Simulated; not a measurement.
## SmPbCu: unfolded bands

Wanted: the spectral function A(k,E) of SmPbCu along the parent's path. Spin–orbit coupling is left out of the bands unless a step names it.

Program: an electronic-structure code. Level of theory: DFT, LDA+U, plane-wave PAW, default files, scalar-relativistic. Results are calculated unless marked as measured.

In doubt: a part-filled 4f shell, where there is one, can sit in one of many states, so energies may not be the lowest and differences between runs may mislead; derivatives with an open 4f shell can jump between states, which bears on forces and vibrations.

## Step 1: Starting point

The structure is hexagonal, space group P6_3/mmc (No. 194). Conventional cell: a = 4.619 Å, b = 4.619 Å, c = 7.713 Å, α = 90.00°, β = 90.00°, γ = 120.00°. Nearest to Pb lie 3 Cu at 2.67 Å and 6 Sm at 3.29 Å. Nearest to Sm lie 6 Cu at 3.29 Å and 6 Pb at 3.29 Å. Cu has 3 Pb at 2.67 Å and 6 Sm at 3.29 Å nearest. Farther neighbours are not listed.

## Step 2: Effective bands

The supercell folds the bands of 2 small cells together. Projecting each state on the small cell's wave vectors undoes that and gives the initial-state part of what angle-resolved photoemission maps, without matrix elements.

input.yaml

```yaml
crystal:
  lattice:
    - [4.6188096556, 0.0, 0.0]
    - [-2.3094048278, 4.000006497, 0.0]
    - [0.0, 0.0, 7.713185]
  atoms:
    - { symbol: Pb, position: [0.3333333333, 0.6666666667, 0.75] }
    - { symbol: Pb, position: [0.6666666667, 0.3333333333, 0.25] }
    - { symbol: Sm, position: [0.0, 0.0, 0.5], spin: 5.0 }
    - { symbol: Sm, position: [0.0, 0.0, 0.0], spin: 5.0 }
    - { symbol: Cu, position: [0.3333333333, 0.6666666667, 0.25], spin: 0.6 }
    - { symbol: Cu, position: [0.6666666667, 0.3333333333, 0.75], spin: 0.6 }
magnetization:
  spin_polarized: true
kpoints:
  mp_grid: { grid: [12, 12, 6] }
  band_path:
    path:
      - [[0.0, 0.0, 0.0], [0.5, 0.0, 0.0], [0.333333, 0.333333, 0.0], [0.0, 0.0, 0.0], [0.0, 0.0, 0.5], [0.5, 0.0, 0.5], [0.333333, 0.333333, 0.5], [0.0, 0.0, 0.5]]
      - [[0.5, 0.0, 0.5], [0.5, 0.0, 0.0]]
      - [[0.333333, 0.333333, 0.5], [0.333333, 0.333333, 0.0]]
    npoints: 5
scf:
  occupations: { method: fermi_dirac, width: 0.05 }
  n_extra_bands: 10
hamiltonian:
  xc: lda
  pseudopotentials: { kind: paw }
  hubbard: [{ species: Sm, l: f, u_eff: 6 }]
output:
  forces: true
  stress: true
  dos:
    projected: true
    de: 0.05
    e_range: [-30, 12]
    nscf_kmesh: { grid: [12, 12, 6] }
  fatbands: true
  eigenstates:
    kpoints:
      - [0.0, 0.0, 0.0]
      - [0.05, 0.0, 0.0]
      - [0.1, 0.0, 0.0]
      - [0.15, 0.0, 0.0]
      - [0.2, 0.0, 0.0]
      - [0.25, 0.0, 0.0]
      # [... 29 more points ...]
      - [0.0, 0.0, -0.2]
      - [0.0, 0.0, -0.1]
    e_range: [-9.0, 4.0]
    unfold: { supercell_matrix: [[1, 0, 0], [0, 1, 0], [0, 0, 2]] }
```

The run is started by

```
> dft run input.yaml --threads 4 --pin off --max-ram 10240MiB --backend cpu --events-out ev --progress --plain --runs-dir out
```

Numbers of over 12 decimals in the logs are rounded to 6 here.

The log of the run:

```text
Warning: the band count 59 (scf.n_extra_bands) hosts the net moment |M| = 11.2000 μB (N_el = 98) but caps the reachable moment at 2·n_bands − N_el = 20.0000 μB, below the 66 bands that the automatic rule leaves for it — a moment growing past the seed, or the majority channel's smearing tail, pins there with fewer empty majority states than that count leaves; raise or omit scf.n_extra_bands unless the cap is intended
Pb: projections on atomic orbitals take those of the free atom [Xe 4f14] 5d10 6s2 6p2, of charge +0.00 (hamiltonian.pseudopotentials.projection_atoms); the dataset's partial waves leave at most 2.1e-5 of an orbital's norm unspanned inside its sphere
Sm: projections on atomic orbitals take those of the free atom [Kr 4d10] 4f6 5s2 5p6 5d0 6s2, of charge +0.00 (hamiltonian.pseudopotentials.projection_atoms); the dataset's partial waves leave at most 1.0e-3 of an orbital's norm unspanned inside its sphere
Cu: projections on atomic orbitals take those of the free atom [Ne] 3s2 3p6 3d10 4s1, of charge +0.00 (hamiltonian.pseudopotentials.projection_atoms); the dataset's partial waves leave at most 2.0e-6 of an orbital's norm unspanned inside its sphere
scf.n_extra_bands = 10 over 49 filled bands (N_el = 98.0): the run solves 59 bands
Engine: dft, x86_64-unknown-linux-gnu
Pseudopotentials: kind: paw
Pseudopotential: Pb, paw, valence charge 14, recommended cutoff 420 eV (normal), Pb.paw
Pseudopotential: Sm, paw, valence charge 16, recommended cutoff 420 eV (normal), Sm.paw
Pseudopotential: Cu, paw, valence charge 19, recommended cutoff 420 eV (normal), Cu.paw
Functional definition: SPW92
  exchange = slater_x
  correlation = pw_c
Crystal: 6 atoms, lattice volume = 142.503 Å³
Basis set: ecut = 420 eV, 2791 PW (Γ)
Bands: 68, of which v1, the nominal top of the filled ones, is band 49 counted from 1 (48 counted from 0)
Symmetry: 24 space group operations
Space group: P63/mmc (ITA 194), of the structure as read, at distance tolerance 5.2e-5 Å
Magnetic group: BNS 194.263 (UNI 1493), of the structure as read, at distance tolerance 5.2e-5 Å
k-points: 76 of 864
Non-local potential: Pb, projectors of the file, l = 0: 2, l = 1: 2, l = 2: 2, l = 3: 2
Non-local potential: Sm, projectors of the file, l = 0: 3, l = 1: 2, l = 2: 2, l = 3: 3
Non-local potential: Cu, projectors of the file, l = 0: 3, l = 1: 2, l = 2: 3, l = 3: 1
PAW form: soft (Blöchl's): semilocal exchange-correlation on the pseudo side does not see the compensation charge
PAW frozen core: Pb, regenerated for the run's functional, and the local potential with it (the file was generated under x = pbe(κ = 0.804, μ = 0.219515), c = pbe(β = 0.066725))
PAW frozen core: Sm, regenerated for the run's functional, and the local potential with it (the file was generated under x = pbe(κ = 0.804, μ = 0.219515), c = pbe(β = 0.066725))
PAW frozen core: Cu, regenerated for the run's functional, and the local potential with it (the file was generated under x = pbe(κ = 0.804, μ = 0.219515), c = pbe(β = 0.066725))
PAW one-centre angular grid: Pb, 590 points (default); XC on 64 Gauss nodes
PAW one-centre angular grid: Sm, 590 points (default); XC on 64 Gauss nodes
PAW one-centre angular grid: Cu, 590 points (default); XC on 64 Gauss nodes
Initial density: superposition of atomic densities (chi_scale 0.1, normalization cell, long waves kept (reshape's long-wave potential 0.00 eV rms))
Starting moments: Σ|m| = 1.2 μB on 2 of 6 sites
Initial wavefunctions: pseudopotential atomic-orbital guess
Functional: x = slater, c = lda
SCF iter   1: F=—  HF=-52421.057123 eV  |F-HF|=—  |Δ(HF+E_count)|=         —  Δρ=1.76e-1 (↑1.59e-1 ↓1.76e-1)  dr2=1.45e2  dr2_m=2.22e-1  M=12.273 μB ∫|m|=12.383 μB  β_m=0.30  ethr=3.10e-3  ⟨swp⟩=5.6  Hψ=38660  notcnv=0  defer=70
preconditioner: auto → Kerker (q_TF=auto, 2.563 Å⁻¹)  [metal: Δε(μ)=0.003 eV  Ē_g=10.647 eV  σ=0.050 eV  W_gap=0.02  n_scr=36 (ndim 8)  ℏωp=27.5 eV  f_vac=0.000  D(μ)=14.00/eV (n_scr^D=160)]
spin=Collinear: Kerker preconditioning applied to the charge; magnetization (m = ρ↑ − ρ↓) channel mixes plain (no charge-response kernel on spin).
SCF iter   2: F=—  HF=-52419.986609 eV  |F-HF|=—  |Δ(HF+E_count)|=    1.07e0  Δρ=1.18e-1 (↑5.19e-2 ↓1.18e-1)  dr2=2.30e1  dr2_m=1.68e0  M=10.443 μB ∫|m|=10.642 μB  β_m=0.25  ethr=3.10e-3  ⟨swp⟩=3.9  Hψ=26622  notcnv=0
SCF iter   3: F=—  HF=-52412.766435 eV  |F-HF|=—  |Δ(HF+E_count)|=    7.22e0  Δρ=5.80e-2 (↑1.70e-2 ↓5.80e-2)  dr2=4.73e0  dr2_m=1.02e0  M=10.592 μB ∫|m|=10.789 μB  β_m=0.53  ethr=3.10e-3  ⟨swp⟩=3.0  Hψ=25008  notcnv=0
SCF iter   4: F=—  HF=-52411.429874 eV  |F-HF|=—  |Δ(HF+E_count)|=    1.34e0  Δρ=2.37e-2 (↑2.37e-2 ↓7.17e-3)  dr2=1.06e0  dr2_m=1.58e-1  M=10.469 μB ∫|m|=10.668 μB  β_m=0.65  ethr=3.10e-3  ⟨swp⟩=3.2  Hψ=25804  notcnv=0
SCF iter   5: F=—  HF=-52411.256606 eV  |F-HF|=—  |Δ(HF+E_count)|=   1.73e-1  Δρ=2.77e-3 (↑2.77e-3 ↓2.65e-3)  dr2=3.69e-2  dr2_m=8.87e-4  M=10.309 μB ∫|m|=10.520 μB  β_m=0.65  ethr=1.09e-3  ⟨swp⟩=2.8  Hψ=18318  notcnv=0  defer=1
SCF iter   6: F=—  HF=-52411.452280 eV  |F-HF|=—  |Δ(HF+E_count)|=   1.96e-1  Δρ=5.99e-3 (↑5.99e-3 ↓3.37e-3)  dr2=7.36e-2  dr2_m=1.62e-2  M=10.428 μB ∫|m|=10.653 μB  β_m=0.65  ethr=3.77e-5  ⟨swp⟩=2.4  Hψ=19587  notcnv=0
SCF iter   7: F=—  HF=-52411.486241 eV  |F-HF|=—  |Δ(HF+E_count)|=   3.40e-2  Δρ=3.64e-3 (↑3.64e-3 ↓2.43e-3)  dr2=3.36e-2  dr2_m=6.65e-3  M=10.451 μB ∫|m|=10.677 μB  β_m=0.82  ethr=3.77e-5  ⟨swp⟩=2.6  Hψ=20327  notcnv=0
SCF iter   8: F=—  HF=-52411.534766 eV  |F-HF|=—  |Δ(HF+E_count)|=   4.85e-2  Δρ=2.40e-3 (↑2.40e-3 ↓1.80e-3)  dr2=2.09e-2  dr2_m=1.93e-3  M=10.486 μB ∫|m|=10.700 μB  β_m=0.89  ethr=3.43e-5  ⟨swp⟩=2.6  Hψ=20719  notcnv=0
SCF iter   9: F=—  HF=-52411.572762 eV  |F-HF|=—  |Δ(HF+E_count)|=   3.80e-2  Δρ=7.56e-4 (↑6.69e-4 ↓7.56e-4)  dr2=2.56e-3  dr2_m=2.57e-4  M=10.519 μB ∫|m|=10.724 μB  β_m=0.95  ethr=2.13e-5  ⟨swp⟩=2.7  Hψ=20956  notcnv=0
SCF iter  10: F=—  HF=-52411.638506 eV  |F-HF|=—  |Δ(HF+E_count)|=   6.57e-2  Δρ=2.65e-3 (↑2.65e-3 ↓3.85e-4)  dr2=1.04e-2  dr2_m=2.39e-3  M=10.610 μB ∫|m|=10.793 μB  β_m=0.81  ethr=2.61e-6  ⟨swp⟩=2.6  Hψ=20642  notcnv=0  recentre
[...]
Bands: 59, of which v1, the nominal top of the filled ones, is band 49 counted from 1 (48 counted from 0)
Symmetry: 8 space group operations
k-points: 172 of 864
Initial density: handed on by an earlier stage of this run
Starting moments: Σ|m| = 1.2 μB on 2 of 6 sites; this step starts from the density that it was given
[...]
preconditioner: auto → Kerker (q_TF=auto, 2.563 Å⁻¹)  [metal: Δε(μ)=0.009 eV  Ē_g=12.638 eV  σ=0.050 eV  W_gap=0.05  n_scr=36 (ndim 8)  ℏωp=27.5 eV  f_vac=0.000  D(μ)=4.93/eV (n_scr^D=36)]
spin=Collinear: Kerker preconditioning applied to the charge; magnetization (m = ρ↑ − ρ↓) channel mixes plain (no charge-response kernel on spin).
[...]
SCF iter  19: F=—  HF=-52413.236665 eV  |F-HF|=—  |Δ(HF+E_count)|=         —  Δρ=3.27e-4 (↑3.27e-4 ↓5.91e-6)  dr2=2.31e-5  dr2_m=3.49e-5  M=12.311 μB ∫|m|=12.356 μB  β_m=0.68  ethr=2.75e-10  ⟨swp⟩=4.2  Hψ=55189  notcnv=0  defer=824
Mixer restart at iter 19: flushing history
SCF iter  20: F=—  HF=-52413.236681 eV  |F-HF|=—  |Δ(HF+E_count)|=   1.59e-5  Δρ=1.16e-4 (↑1.16e-4 ↓6.82e-6)  dr2=3.38e-6  dr2_m=4.08e-6  M=12.311 μB ∫|m|=12.356 μB  β_m=0.84  ethr=2.75e-10  ⟨swp⟩=3.0  Hψ=40058  notcnv=0  defer=823
SCF iter  21: F=—  HF=-52413.236684 eV  |F-HF|=—  |Δ(HF+E_count)|=   2.75e-6  Δρ=1.81e-5 (↑1.81e-5 ↓1.56e-5)  dr2=9.54e-7  dr2_m=1.04e-8  M=12.310 μB ∫|m|=12.356 μB  β_m=0.64  ethr=2.75e-10  ⟨swp⟩=2.6  Hψ=38723  notcnv=0  defer=824
SCF iter  22: F=—  HF=-52413.236684 eV  |F-HF|=—  |Δ(HF+E_count)|=   2.02e-7  Δρ=6.43e-6 (↑5.64e-6 ↓6.43e-6)  dr2=1.06e-7  dr2_m=4.22e-9  M=12.311 μB ∫|m|=12.356 μB  β_m=0.66  ethr=2.75e-10  ⟨swp⟩=2.0  Hψ=37527  notcnv=0  defer=824
SCF iter  23: F=—  HF=-52413.236682 eV  |F-HF|=—  |Δ(HF+E_count)|=         —  Δρ=1.78e-4 (↑1.78e-4 ↓2.06e-6)  dr2=6.67e-6  dr2_m=1.06e-5  M=12.311 μB ∫|m|=12.356 μB  β_m=0.66  ethr=1.08e-10  ⟨swp⟩=4.1  Hψ=51815  notcnv=0  defer=814
Mixer restart at iter 23: flushing history
SCF iter  24: F=—  HF=-52413.236687 eV  |F-HF|=—  |Δ(HF+E_count)|=   4.54e-6  Δρ=6.68e-5 (↑6.68e-5 ↓2.24e-6)  dr2=1.07e-6  dr2_m=1.40e-6  M=12.311 μB ∫|m|=12.356 μB  β_m=0.83  ethr=1.08e-10  ⟨swp⟩=3.0  Hψ=38075  notcnv=0  defer=814
SCF iter  25: F=—  HF=-52413.236687 eV  |F-HF|=—  |Δ(HF+E_count)|=   7.88e-7  Δρ=1.15e-5 (↑1.15e-5 ↓5.94e-6)  dr2=1.52e-7  dr2_m=3.17e-8  M=12.311 μB ∫|m|=12.356 μB  β_m=0.67  ethr=1.08e-10  ⟨swp⟩=2.3  Hψ=36222  notcnv=0  defer=814
SCF iter  26: F=-52413.236687 eV  HF=-52413.236687 eV  |F-HF|=2.37e-8  |Δ(HF+E_count)|=   6.94e-9  Δρ=4.23e-6 (↑4.23e-6 ↓2.23e-6)  dr2=3.16e-8  dr2_m=2.07e-9  M=12.311 μB ∫|m|=12.356 μB  ethr=1.02e-10  ⟨swp⟩=8.3  Hψ=105767  notcnv=0
SCF 1 converged in 26 iterations: F = -52413.236687 eV  dr2 = 3.16e-8
  greatest PAW one-centre occupation: 1.000 electrons in one spin orbital (limit 2), on the Cu atom at site 5 (counted from 0), in its partial waves of l = 0
NSCF: frozen V_eff on 48 k-points
NSCF: frozen V_eff on 172 k-points
[...]
SCF converged after 51 iterations (25 of them in the search for the orbital order of the open f shells)
Magnetization: 12.3108 μB (55.1554 up, 42.8446 down)
Absolute magnetization: 12.3529 μB (∫|ρ↑−ρ↓|, with the PAW one-centre terms)
Spin contamination: 0.0503 ħ² per cell (⟨S²⟩ above its minimum at these occupations)
Per-site moments (μB) at R_I (Å): [(0.012766, 1.100002), (0.012766, 1.100002), (5.890204, 1.357461), (5.890204, 1.357461), (0.00695483, 1.100002), (0.00695483, 1.100002)]
Free energy (F): -52413.236687 eV
Harris-Foulkes:  -52413.236687 eV  (|F-HF|=2.37e-8)
Internal energy: -52413.198294 eV  (E = F + TS)
E sigma→0 (E₀):  -52413.217491 eV
Entropy (-TS):   -0.038394 eV (-6.399 meV/atom)
Fermi energy:    12.292933 eV
--- Per-component energies (eV) ---
  E_band       = -884.895425
  E_kinetic    = 1853.931419
  E_local      = -15261.779404  (includes V_loc(G=0)·N_el)
  E_nonlocal   = 2340.847375
  E_hartree    = 6576.489985
  E_xc         = -960.666467
  E_vxc        = -876.234688  (∫ρ·V_xc dr)
  E_hubbard    = 0.468065  (on-site DFT+U / exact-exchange correction)
  E_vhub       = -34.782481  (the Hubbard potential's part of the band-sum identity)
  E_paw        = -35481.206451  (= ΣΔE_a)
  E_vpaw       = -2059.837904  (= ΣTr[D̂ρ^β])
  E_aug_tail   = 0.000533  (compensation charges beyond the density's cutoff)
  E_ewald      = -11484.007452
  E_core_change = 2.724103  (= ΣΔE_core)
  E_smearing   = -0.038394  (= −TS)
  E_closure    = -0.000000  (closes the sum)
  Σ components = -52413.236687   (vs F -52413.236687, Δ=0.00e0)
--- Forces (eV/Å), atoms counted from 1 ---
  atom   1  Pb     0.00503920     0.00290939    -0.00000000
  atom   2  Pb    -0.00503920    -0.00290939     0.00000000
  atom   3  Sm    -0.00000000     0.00000000     0.00000000
  atom   4  Sm    -0.00000000     0.00000000     0.00000000
  atom   5  Cu     0.00265556     0.00153319    -0.00000000
  atom   6  Cu    -0.00265556    -0.00153319     0.00000000
  max |Σ_I F_I| component: 1.58e-30 eV/Å
--- Stress (GPa, compression-positive) ---
        0.386907       0.022235      -0.000000
        0.022235       0.361232       0.000000
       -0.000000      -0.000000      -0.492250
  P = ⅓ Tr σ = 0.0853 GPa (0.853 kbar)
--- Band table (eV; the first three rows and the last of 344) ---
  k-point 0 ↑: bands = [... 45 lower, 10.9123, 10.9967, 11.0523, 11.0936, 11.1036, 11.1436, 11.8653, 11.8686, ... 6 higher]
  k-point 1 ↑: bands = [... 45 lower, 10.8892, 11.0059, 11.0555, 11.0768, 11.0997, 11.1053, 11.9765, 11.9883, ... 6 higher]
  k-point 2 ↑: bands = [... 45 lower, 10.9676, 11.0034, 11.0526, 11.0643, 11.0675, 11.0896, 12.1490, 12.2738, ... 6 higher]
  k-point 171 ↓: bands = [... 45 lower, 13.6248, 15.1515, 15.1515, 17.0238, 17.0238, 17.0464, 17.0464, 18.0354, ... 6 higher]
Occupation matrices written to <dir>
```

Wall time 16 min (4 threads of Intel Xeon Platinum 8488C (Sapphire Rapids), shared host); peak memory 2.8 GiB; 61 min of CPU time.

This step gave:

| Item | Value |
| --- | --- |
| free energy | -52413.2367 eV |
| energy at zero smearing | -52413.2175 eV |
| smearing term TS | 0.03839 eV |
| Fermi energy | 12.29 eV |
| magnetization | 12.31 μB |
| absolute magnetization | 12.35 μB |
| site moments | 0.01277, 0.01277, 5.890, 5.890, 0.006955, 0.006955 μB |
| symmetry operations | 8 |
| pressure | 0.08530 GPa |
| zero of energy | Fermi level |
| share of occupied states in no projected shell | 0.0033 of the occupied states in the window |
| DOS at the Fermi level | 5.041 states/eV/cell |

A(k,E), total, spin up over k along the path and E. Zero: Fermi level.

Ten even steps from '0' (0.0 eV⁻¹) to '9' (9.4 eV⁻¹), each cell a mean:
```
100001110001001122123200000000
111000100000121110120110000000
001111000000000010200011000000
001122000000000013000011110000
321000100000112321000002112222
232111222223223211211112444444
889999889988998888777776799999
222212211112222223333334322111
122222233333221111121123322222
444566677765444444444444567776
333211112211333334454444322110
000100001111100000001100000011
000010010000000000000000000000
000001100000000000000000000000
000000000000000000000000000000
000000000000000000000000000000
000000000000000000000000000000
000000000000000000000000000000
000000000000000000000000000000
000000000000000000000000000000
000000000000000000000000000000
000011111111000000001111111111
```
Columns: k along the path (Å⁻¹) from 0 to 4.20; rows upwards: E (eV) from -8.7 to 1.65.

A(k,E), total, spin dn over k along the path and E. Zero: Fermi level.

Ten even steps from '_' (0.0 eV⁻¹) to '@' (6.7 eV⁻¹), each cell a mean:
```
==--..______..__________::::--==--::..----::..______________
..__..::..__..________________....__..--__......____________
________....____________________....--______......__________
::..........________________..::====________........________
::............__________..::::::....________........--====++
__..________..________....__..______..________....--..::::::
____..________________..__..________..________....::::..____
____....______..____..__::____________..______..::__________
--------========++++++==--------::....::----------==========
******##%%%%%%@@@@@@%%##************####********##%%@@@@@@%%
======--::............::==========++++********++--::::::....
______..______..::::::..________________________..______..::
________........____________________________________________
____________________________________________________________
____________________________________________________________
____________________________________________________________
____________________________________________________________
____________________________________________________________
____________________________________________________________
____________________________________________________________
__________..........______________________________________..
______..............::::______________......................
```
Columns: k along the path (Å⁻¹) from 0 to 4.20; rows upwards: E (eV) from -8.7 to 1.65.

(Continued in part 2 of 2.)

[Logs are printed without paths, hosts, clocks, repeated set-up lines and the standing remarks that a program may print on its own settings, such as how far it seeks lower states.]

[Hosts, paths, dates, database ids (printed as entryN), source tags and the programs' standing remarks are cut or masked in the printed files.]

[Maps of the electrostatic potential energy from the program leave out the sawtooth potential of an applied field or a dipole correction, so their vacuum need not be flat; work functions include it.]
